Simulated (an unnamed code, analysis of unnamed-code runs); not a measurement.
# Preparing ScOF (P2_1/c) as a host crystal, part 3 of 3

Aim: the runs on the perfect crystal ScOF (P2_1/c) that a defect calculation needs first.

unnamed code; plane-wave PAW DFT, PBEsol; relaxation of the host's cell and atoms (the session's first sound run).

So far. Step 3 (Dielectric tensors of the host): The principal values of the electronic dielectric tensor are 3.32, 3.97 and 4.06. The principal values of the static dielectric tensor are 9.12, 14.46 and 15.47.

### Step 5. Defect free supercell relaxed from displaced atoms

This step: plane-wave PAW DFT, PBEsol; relaxation of the defect-free supercell from random displacements, a test of the host's stability (unnamed code).

pristine.rattled/input.yaml

```yaml
crystal:
  lattice:
    - [-6.0530123986, 5.1244897808, 5.1408746418]
    - [4.2545133886, -5.1244897808, 5.1297128978]
    - [6.0530123986, 5.1244897808, -5.1408746418]
  atoms:
    - { symbol: Sc, position: [0.3800276225, 0.4898816905, 0.581874652] }
    - { symbol: Sc, position: [0.3800276225, 0.9898816905, 0.081874652] }
    - { symbol: Sc, position: [0.8800276225, 0.4898816905, 0.081874652] }
    - { symbol: Sc, position: [0.8800276225, 0.9898816905, 0.581874652] }
    - { symbol: Sc, position: [0.0919929615, 0.2601183095, 0.140145932] }
    - { symbol: Sc, position: [0.0919929615, 0.7601183095, 0.640145932] }
    - { symbol: Sc, position: [0.5919929615, 0.2601183095, 0.640145932] }
    - { symbol: Sc, position: [0.5919929615, 0.7601183095, 0.140145932] }
    - { symbol: Sc, position: [0.1199723775, 0.0101183095, 0.418125348] }
    - { symbol: Sc, position: [0.1199723775, 0.5101183095, 0.918125348] }
    - { symbol: Sc, position: [0.6199723775, 0.0101183095, 0.918125348] }
    - { symbol: Sc, position: [0.6199723775, 0.5101183095, 0.418125348] }
    - { symbol: Sc, position: [0.4080070385, 0.2398816905, 0.859854068] }
    - { symbol: Sc, position: [0.4080070385, 0.7398816905, 0.359854068] }
    - { symbol: Sc, position: [0.9080070385, 0.2398816905, 0.359854068] }
    - { symbol: Sc, position: [0.9080070385, 0.7398816905, 0.859854068] }
    - { symbol: O, position: [0.3790750909, 0.2778222115, 0.6449537593] }
    - { symbol: O, position: [0.3790750909, 0.7778222115, 0.1449537593] }
    - { symbol: O, position: [0.8790750909, 0.2778222115, 0.1449537593] }
    - { symbol: O, position: [0.8790750909, 0.7778222115, 0.6449537593] }
    - { symbol: O, position: [0.3671315478, 0.4721777885, 0.3512528794] }
    - { symbol: O, position: [0.3671315478, 0.9721777885, 0.8512528794] }
    - { symbol: O, position: [0.8671315478, 0.4721777885, 0.8512528794] }
    - { symbol: O, position: [0.8671315478, 0.9721777885, 0.3512528794] }
    - { symbol: O, position: [0.1209249091, 0.2221777885, 0.3550462407] }
    - { symbol: O, position: [0.1209249091, 0.7221777885, 0.8550462407] }
    - { symbol: O, position: [0.6209249091, 0.2221777885, 0.8550462407] }
    - { symbol: O, position: [0.6209249091, 0.7221777885, 0.3550462407] }
    - { symbol: O, position: [0.1328684522, 0.0278222115, 0.6487471206] }
    - { symbol: O, position: [0.1328684522, 0.5278222115, 0.1487471206] }
    - { symbol: O, position: [0.6328684522, 0.0278222115, 0.1487471206] }
    - { symbol: O, position: [0.6328684522, 0.5278222115, 0.6487471206] }
    - { symbol: F, position: [0.4931610473, 0.3008966403, 0.1349977646] }
    - { symbol: F, position: [0.4931610473, 0.8008966403, 0.6349977646] }
    - { symbol: F, position: [0.9931610473, 0.3008966403, 0.6349977646] }
    - { symbol: F, position: [0.9931610473, 0.8008966403, 0.1349977646] }
    - { symbol: F, position: [0.3341011243, 0.4491033597, 0.942264407] }
    - { symbol: F, position: [0.3341011243, 0.9491033597, 0.442264407] }
    - { symbol: F, position: [0.8341011243, 0.4491033597, 0.442264407] }
    - { symbol: F, position: [0.8341011243, 0.9491033597, 0.942264407] }
    - { symbol: F, position: [0.0068389527, 0.1991033597, 0.8650022354] }
    - { symbol: F, position: [0.0068389527, 0.6991033597, 0.3650022354] }
    - { symbol: F, position: [0.5068389527, 0.1991033597, 0.3650022354] }
    - { symbol: F, position: [0.5068389527, 0.6991033597, 0.8650022354] }
    - { symbol: F, position: [0.1658988757, 0.0508966403, 0.057735593] }
    - { symbol: F, position: [0.1658988757, 0.5508966403, 0.557735593] }
    - { symbol: F, position: [0.6658988757, 0.0508966403, 0.557735593] }
    - { symbol: F, position: [0.6658988757, 0.5508966403, 0.057735593] }
basis:
  ecutwfc: 420
  xc_grid: 2
hamiltonian:
  xc: pbesol
kpoints:
  mp_grid: { grid: [1, 1, 1] }
scf:
  occupations: { method: fermi_dirac, width: 0.01 }
  max_iter: 80
output:
  forces: true
relax:
  f_tol: 0.01
  max_steps: 120
  random_displacement: { amplitude: 0.08, seed: 440 }
checkpoint:
  write: "../pristine.rattled.run"
  compress: false
  write_wavefunctions: false
  write_every: 100000
```

Command:

```
dft run input.yaml --threads 4 --pin off --max-ram 7536MiB --backend cpu --events-out ev --progress --plain --runs-dir out
```

Numbers of over 12 decimals in the logs are rounded to 6 here.

Output:

```text
[...]
Crystal: 48 atoms, lattice volume = 542.398 Å³
Basis set: ecut = 420 eV, 10587 PW (Γ), exchange–correlation on 128×120×128 points (8 copies of the dense FFT grid, shifted against one another)
Bands: 240, of which v1, the nominal top of the filled ones, is band 192 counted from 1 (191 counted from 0)
Symmetry: 1 space group operations
k-points: 1
[...]
SCF iter   1: F=—  HF=-55658.376346 eV  |F-HF|=—  |Δ(HF+E_count)|=         —  Δρ=1.66e-2  dr2=1.12e0  ethr=1.77e-3  ⟨swp⟩=4.0  Hψ=866  notcnv=0  defer=25
[...]
SCF iter   8: F=-55658.095184 eV  HF=-55658.095184 eV  |F-HF|=3.22e-7  |Δ(HF+E_count)|=   2.22e-6  Δρ=1.17e-5  dr2=8.64e-7  ethr=6.51e-10  ⟨swp⟩=4.0  Hψ=698  notcnv=0
SCF 1 converged in 8 iterations: F = -55658.095184 eV  dr2 = 8.64e-7
[...]
relax step   1: F+E_penalty+E_count = -55658.09518446 eV  Δ(F+E_penalty+E_count) = +0.000e0 eV  max|allowed force component| = 1.938e0 eV/Å  Δτ_max = 0.0000 Å  (8 SCF iters, dr2 threshold 2.50e-6 eV, accepted)
[...]
relax step   2: F+E_penalty+E_count = -55659.66562655 eV  Δ(F+E_penalty+E_count) = -1.570e0 eV  max|allowed force component| = 8.903e-1 eV/Å  Δτ_max = 0.1026 Å  (7 SCF iters, dr2 threshold 1.00e-4 eV, accepted)
relax step   3: F+E_penalty+E_count = -55659.99716300 eV  Δ(F+E_penalty+E_count) = -3.315e-1 eV  max|allowed force component| = 1.281e-1 eV/Å  Δτ_max = 0.2000 Å  (7 SCF iters, dr2 threshold 4.95e-5 eV, accepted)
relax step   4: F+E_penalty+E_count = -55660.09167632 eV  Δ(F+E_penalty+E_count) = -9.451e-2 eV  max|allowed force component| = 1.100e-2 eV/Å  Δτ_max = 0.1354 Å  (7 SCF iters, dr2 threshold 1.03e-6 eV, accepted)
SCF iter   1: F=—  HF=-55660.097512 eV  |F-HF|=—  |Δ(HF+E_count)|=         —  Δρ=2.08e-3  dr2=9.15e-3  ethr=2.44e-5  ⟨swp⟩=3.0  Hψ=423  notcnv=0  defer=39
[...]
SCF iter   7: F=-55660.093557 eV  HF=-55660.093557 eV  |F-HF|=7.93e-10  |Δ(HF+E_count)|=  1.82e-10  Δρ=1.40e-6  dr2=6.81e-9  ethr=2.60e-11  ⟨swp⟩=3.0  Hψ=562  notcnv=0
SCF 5 converged in 7 iterations: F = -55660.093557 eV  dr2 = 6.81e-9
relax step   5: F+E_penalty+E_count = -55660.09355682 eV  Δ(F+E_penalty+E_count) = -1.880e-3 eV  max|allowed force component| = 2.305e-3 eV/Å  Δτ_max = 0.0175 Å  (7 SCF iters, accepted)
SCF converged after 7 iterations
Free energy (F): -55660.093557 eV
[...]
Internal energy: -55660.093557 eV  (E = F + TS)
E sigma→0 (E₀):  -55660.093557 eV
Fermi energy:    9.764867 eV
[...]
--- Forces (eV/Å), atoms counted from 1 ---
  atom   1  Sc     0.00034128    -0.00056543     0.00068994
  atom   2  Sc     0.00028884    -0.00007591     0.00073489
  atom   3  Sc     0.00029538    -0.00030402     0.00072414
  atom   4  Sc     0.00023091    -0.00032730     0.00089107
  atom   5  Sc     0.00000644    -0.00019502    -0.00079475
  atom   6  Sc    -0.00037765    -0.00043365    -0.00087813
  atom   7  Sc    -0.00033758    -0.00025256    -0.00083076
  atom   8  Sc    -0.00005199    -0.00048161    -0.00085919
  atom   9  Sc    -0.00023308     0.00033144    -0.00068927
  atom  10  Sc    -0.00035369     0.00036402    -0.00074276
  atom  11  Sc    -0.00031046     0.00038525    -0.00079245
  atom  12  Sc    -0.00028616     0.00042991    -0.00070741
  atom  13  Sc     0.00028553     0.00034539     0.00074023
  atom  14  Sc     0.00024897     0.00026668     0.00095702
  atom  15  Sc     0.00036663     0.00052688     0.00086290
  atom  16  Sc     0.00019802     0.00026583     0.00072642
  atom  17  O      0.00093437     0.00021812     0.00048791
  atom  18  O      0.00095015     0.00018151     0.00049552
  atom  19  O      0.00096444     0.00021944     0.00043721
  atom  20  O      0.00094888     0.00025282     0.00073638
  atom  21  O     -0.00086036     0.00024115    -0.00037771
  atom  22  O     -0.00089601     0.00011202    -0.00046625
  atom  23  O     -0.00100458     0.00020948    -0.00046779
  atom  24  O     -0.00097787     0.00023966    -0.00044078
  atom  25  O     -0.00085823    -0.00018781    -0.00061259
  atom  26  O     -0.00085178    -0.00046910    -0.00028568
  atom  27  O     -0.00093550    -0.00037291    -0.00066733
  atom  28  O     -0.00083857    -0.00021334    -0.00043047
  atom  29  O      0.00088551    -0.00026102     0.00034088
  atom  30  O      0.00074529    -0.00019971     0.00039496
  atom  31  O      0.00090205    -0.00030036     0.00053746
  atom  32  O      0.00089768    -0.00023811     0.00027605
  atom  33  F     -0.00046139     0.00096611     0.00215647
  atom  34  F     -0.00048328     0.00096148     0.00194258
  atom  35  F     -0.00049478     0.00101809     0.00199258
  atom  36  F     -0.00046599     0.00100323     0.00202029
  atom  37  F      0.00036417     0.00106778    -0.00215927
  atom  38  F      0.00044498     0.00096439    -0.00209629
  atom  39  F      0.00038404     0.00106228    -0.00195274
  atom  40  F      0.00036397     0.00079364    -0.00199592
  atom  41  F      0.00045992    -0.00093662    -0.00215699
  atom  42  F      0.00050677    -0.00103672    -0.00224928
  atom  43  F      0.00064156    -0.00096527    -0.00211942
  atom  44  F      0.00040395    -0.00102397    -0.00209573
  atom  45  F     -0.00059918    -0.00095296     0.00225327
  atom  46  F     -0.00042802    -0.00099155     0.00210501
  atom  47  F     -0.00046401    -0.00063526     0.00206452
  atom  48  F     -0.00049624    -0.00101467     0.00230487
  max |Σ_I F_I| component: 8.27e-6 eV/Å
--- Relaxed structure (5 steps of the walk, 5 accepted, 0 SCFs on fresh bases) ---
  F+E_penalty+E_count = -55660.09355682 eV   max|allowed force component| = 2.305e-3 eV/Å
  atoms:
    - { symbol: Sc, position: [0.379725, 0.490840, 0.581647] }
    - { symbol: Sc, position: [0.379721, 0.990837, 0.081643] }
    - { symbol: Sc, position: [0.879724, 0.490842, 0.081647] }
    - { symbol: Sc, position: [0.879719, 0.990837, 0.581645] }
    - { symbol: Sc, position: [0.091690, 0.260850, 0.139688] }
    - { symbol: Sc, position: [0.091692, 0.760853, 0.639691] }
    - { symbol: Sc, position: [0.591692, 0.260854, 0.639689] }
    - { symbol: Sc, position: [0.591692, 0.760850, 0.139689] }
    - { symbol: Sc, position: [0.119841, 0.010852, 0.417841] }
    - { symbol: Sc, position: [0.119841, 0.510852, 0.917840] }
    - { symbol: Sc, position: [0.619843, 0.010853, 0.917841] }
    - { symbol: Sc, position: [0.619838, 0.510849, 0.417837] }
    - { symbol: Sc, position: [0.407874, 0.240840, 0.859796] }
    - { symbol: Sc, position: [0.407871, 0.740838, 0.359795] }
    - { symbol: Sc, position: [0.907870, 0.240838, 0.359794] }
    - { symbol: Sc, position: [0.907874, 0.740840, 0.859797] }
    - { symbol: O, position: [0.379110, 0.279158, 0.645046] }
    - { symbol: O, position: [0.379109, 0.779156, 0.145044] }
    - { symbol: O, position: [0.879109, 0.279158, 0.145045] }
    - { symbol: O, position: [0.879107, 0.779155, 0.645044] }
    - { symbol: O, position: [0.366770, 0.472532, 0.350757] }
    - { symbol: O, position: [0.366774, 0.972533, 0.850757] }
    - { symbol: O, position: [0.866773, 0.472537, 0.850760] }
    - { symbol: O, position: [0.866772, 0.972533, 0.350759] }
    - { symbol: O, position: [0.120455, 0.222534, 0.354441] }
    - { symbol: O, position: [0.120456, 0.722533, 0.854441] }
    - { symbol: O, position: [0.620459, 0.222537, 0.854442] }
    - { symbol: O, position: [0.620453, 0.722531, 0.354439] }
    - { symbol: O, position: [0.132792, 0.029160, 0.648730] }
    - { symbol: O, position: [0.132791, 0.529159, 0.148728] }
    - { symbol: O, position: [0.632791, 0.029156, 0.148727] }
    - { symbol: O, position: [0.632792, 0.529158, 0.648727] }
    - { symbol: F, position: [0.488731, 0.300255, 0.133378] }
    - { symbol: F, position: [0.488756, 0.800269, 0.633387] }
    - { symbol: F, position: [0.988744, 0.300265, 0.633382] }
    - { symbol: F, position: [0.988740, 0.800262, 0.133384] }
    - { symbol: F, position: [0.334003, 0.451430, 0.939284] }
    - { symbol: F, position: [0.334006, 0.951430, 0.439289] }
    - { symbol: F, position: [0.834001, 0.451427, 0.439283] }
    - { symbol: F, position: [0.834008, 0.951428, 0.939299] }
    - { symbol: F, position: [0.010814, 0.201427, 0.866100] }
    - { symbol: F, position: [0.010831, 0.701434, 0.366108] }
    - { symbol: F, position: [0.510819, 0.201428, 0.366099] }
    - { symbol: F, position: [0.510824, 0.701429, 0.866104] }
    - { symbol: F, position: [0.165553, 0.050257, 0.060200] }
    - { symbol: F, position: [0.165560, 0.550264, 0.560198] }
    - { symbol: F, position: [0.665552, 0.050264, 0.560182] }
    - { symbol: F, position: [0.665556, 0.550256, 0.060207] }
```

Run time: 16 s. Hardware: 4 threads of Arm Neoverse V1, shared host; peak memory 0.74 GiB; 58 s of CPU time.

Relaxation path:

```csv
step,energy less that of the first step (eV),largest force component (eV/Å)
1,0.0000,1.9384
2,-1.5704,0.8903
3,-1.9020,0.1281
4,-1.9965,0.0110
5,-1.9984,0.0023
```

The atoms that moved most (Å, from the sites as typed, ahead of the random displacement, the mean shift of all atoms taken out):

```csv
atom,dx,dy,dz,length
F48,0.011,0.021,-0.022,0.032
F33,0.011,-0.021,-0.022,0.032
F42,-0.011,0.021,0.022,0.032
F45,0.011,0.021,-0.022,0.032
F37,-0.011,-0.021,0.022,0.032
F44,-0.011,0.021,0.022,0.032
F36,0.011,-0.021,-0.022,0.032
F39,-0.011,-0.021,0.022,0.032
```

The relaxation ends 42 meV an atom lower than the displaced start, with a largest force component of 0.0023 eV/Å.

### Step 6. Summary of results

| Property | Result |
| --- | --- |
| primitive cell vectors, lengths | 5.154, 5.124, 5.213 Å |
| electronic dielectric constant | principal values (3.32, 3.97, 4.06) |
| static dielectric constant | principal values (9.12, 14.46, 15.47) |
| gap on the k-mesh of the response run (PBEsol) | 4.60 eV |
| symmetric supercell less the displaced and relaxed one | 0.005 eV |

Step 5: The energy fell by 1.998 eV from the randomly displaced start; against the sites as typed, F48 ends farthest off, by 0.03 Å, once the mean shift is taken out. The displaced cell ends within 0.01 eV of the symmetric one, so no lower structure shows in this supercell. The k-mesh can miss the band edges, so this gap is an upper bound at this level. All at zero temperature.

[Logs are printed without paths, hosts, clocks, repeated set-up lines and the standing remarks that a program may print on its own settings, such as how far it seeks lower states.]

[Hosts, paths, dates, database ids (printed as entryN), source tags and the programs' standing remarks are cut or masked in the printed files.]

[Runs of the host that timed out are not shown.]

[For some hosts the program warned that the k-mesh of the response run may be too coarse for force constants and the static dielectric constant; such warnings are not always shown.]
